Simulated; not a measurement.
# CaCu2S2: which magnetic order is lowest

A self-consistent run ends on one state, which hangs on the start. Several orders of CaCu2S2 are therefore started and their energies compared.

Method: PBEsol with U = 6 eV on Cu d; plane-wave spin-polarised DFT, collinear, default PAW files, self-consistent single point.

Most raw output is cut from this account.

## Step 1: The starting structure

It takes space group P-3m1 (No. 164, trigonal). Conventional cell: a = 3.940 Å, b = 3.940 Å, c = 6.523 Å, α = 90.00°, β = 90.00°, γ = 120.00°. Nearest to Ca lie 6 S at 2.81 Å. Nearest to Cu lie 4 S at 2.41 Å. Nearest to S lie 4 Cu at 2.41 Å and 3 Ca at 2.81 Å. Farther neighbours and most contacts between anions are not listed.

## Step 2: Run 1 (ferro ++)

The first start has every moment pointing the same way.

Input file input.yaml:

```yaml
crystal:
  lattice:
    - [3.94, 0.0, 0.0]
    - [-1.97, 3.4121400909, 0.0]
    - [0.0, 0.0, 6.523]
  atoms:
    - { symbol: Ca, position: [0.0, 0.0, 0.0] }
    - { symbol: Cu, position: [0.3333333333, 0.6666666667, 0.37649], spin: 1.0 }
    - { symbol: Cu, position: [0.6666666667, 0.3333333333, 0.62351], spin: 1.0 }
    - { symbol: S, position: [0.3333333333, 0.6666666667, 0.7463] }
    - { symbol: S, position: [0.6666666667, 0.3333333333, 0.2537] }
magnetization:
  spin_polarized: true
kpoints:
  mp_grid: { grid: [8, 8, 4] }
hamiltonian:
  xc: pbesol
  hubbard:
    sites: [{ species: Cu, l: d, u_eff: 6.0 }]
    projectors: ortho-atomic
scf:
  occupations: { method: fermi_dirac, width: 0.1 }
checkpoint:
  write: ground.run
  compress: false
  write_wavefunctions: false
  write_every: 100000
```

Run with:

```bash
dft run input.yaml --threads 4 --pin off --max-ram 8192MiB --backend cpu --events-out ev --progress --plain --runs-dir out
```

The job ended after 6.2 s (4 threads of Arm Neoverse V1, shared host; peak memory 0.53 GiB; 22 s of CPU time).

The site moment vanishes on all atoms.

The run ends non-magnetic by the rule used here (no moment over 0.15 μB; the largest is 0.000).

## Step 3: Start 2: antiferro +−

Opposed moments come next; the k mesh has the same density, so that energies compare.

Edit input.yaml of step 2 so:

```diff
@@ -8,3 +8,3 @@
     - { symbol: Cu, position: [0.3333333333, 0.6666666667, 0.37649], spin: 1.0 }
-    - { symbol: Cu, position: [0.6666666667, 0.3333333333, 0.62351], spin: 1.0 }
+    - { symbol: Cu, position: [0.6666666667, 0.3333333333, 0.62351], spin: -1.0 }
     - { symbol: S, position: [0.3333333333, 0.6666666667, 0.7463] }
```

Wall time 8.9 s (4 threads); peak memory 0.5 GiB.

The site moment vanishes on all atoms.

The run ends non-magnetic by the rule used here (no moment over 0.15 μB; the largest is 0.000).

## Step 4: Start 3: antiferro q=(0,0,1/2) +−−+

Wavevectors q are in fractions of the reciprocal vectors of the first cell as typed.

The cell is doubled to 10 atoms to hold this order.

input.yaml, the sections that differ from step 3:

```yaml
crystal:
  lattice:
    - [3.94, 0.0, 0.0]
    - [-1.97, 3.4121400909, 0.0]
    - [0.0, 0.0, 13.046]
  atoms:
    - { symbol: Ca, position: [0.0, 0.0, 0.0] }
    - { symbol: Ca, position: [0.0, 0.0, 0.5] }
    - { symbol: Cu, position: [0.3333333333, 0.6666666667, 0.188245], spin: 1.0 }
    - { symbol: Cu, position: [0.3333333333, 0.6666666667, 0.688245], spin: -1.0 }
    - { symbol: Cu, position: [0.6666666667, 0.3333333333, 0.311755], spin: -1.0 }
    - { symbol: Cu, position: [0.6666666667, 0.3333333333, 0.811755], spin: 1.0 }
    - { symbol: S, position: [0.3333333333, 0.6666666667, 0.37315] }
    - { symbol: S, position: [0.3333333333, 0.6666666667, 0.87315] }
    - { symbol: S, position: [0.6666666667, 0.3333333333, 0.12685] }
    - { symbol: S, position: [0.6666666667, 0.3333333333, 0.62685] }
kpoints:
  mp_grid: { grid: [8, 8, 2] }
# magnetization, hamiltonian, scf, checkpoint: as in step 3
```

The job ended after 7.4 s (4 threads; peak memory 0.86 GiB; 28 s of CPU time).

The site moment vanishes on all atoms.

The run ends non-magnetic by the rule used here (no moment over 0.15 μB; the largest is 0.000).

## Step 5: Run 4 (antiferro q=(0,0,1/2) +−+−)

The density is converged from the given moments; the state reached depends on that start.

The cell is doubled to 10 atoms to hold this order.

Edit input.yaml of step 4 so:

```diff
@@ -10,4 +10,4 @@
     - { symbol: Cu, position: [0.3333333333, 0.6666666667, 0.688245], spin: -1.0 }
-    - { symbol: Cu, position: [0.6666666667, 0.3333333333, 0.311755], spin: -1.0 }
-    - { symbol: Cu, position: [0.6666666667, 0.3333333333, 0.811755], spin: 1.0 }
+    - { symbol: Cu, position: [0.6666666667, 0.3333333333, 0.311755], spin: 1.0 }
+    - { symbol: Cu, position: [0.6666666667, 0.3333333333, 0.811755], spin: -1.0 }
     - { symbol: S, position: [0.3333333333, 0.6666666667, 0.37315] }
```

It took 7.6 s on 4 threads; peak memory 0.9 GiB.

The run ends non-magnetic by the rule used here (no moment over 0.15 μB; the largest is 0.000).

## Step 6: Summary of results

```
lowest state found        : non-magnetic
starts that kept a moment : 0 of 4
```

None of the 4 starts keeps a moment, so these runs find no magnetism at this level; orders in larger cells may still exist. The runs' energies spread over under 0.001 meV an atom.

**Limits.** Only the starts of this study were tried; further patterns, canted and longer-period orders are not in the ranking. The cell is a database entry; whether it is the phase that this substance takes at low temperature was not checked, so the results belong to this structure alone.

[Logs and program files are shortened in this print: banners, set-up blocks, solver, clock and traceback lines can be left out without a mark of their own.]

[Logs are printed without paths, hosts, clocks, repeated set-up lines and the standing remarks that a program may print on its own settings, such as how far it seeks lower states.]

[Hosts, paths, dates, database ids (printed as entryN), source tags and the programs' standing remarks are cut or masked in the printed files.]

[Where a cell is said to come from a database of computed structures, the database is the Materials Project.]
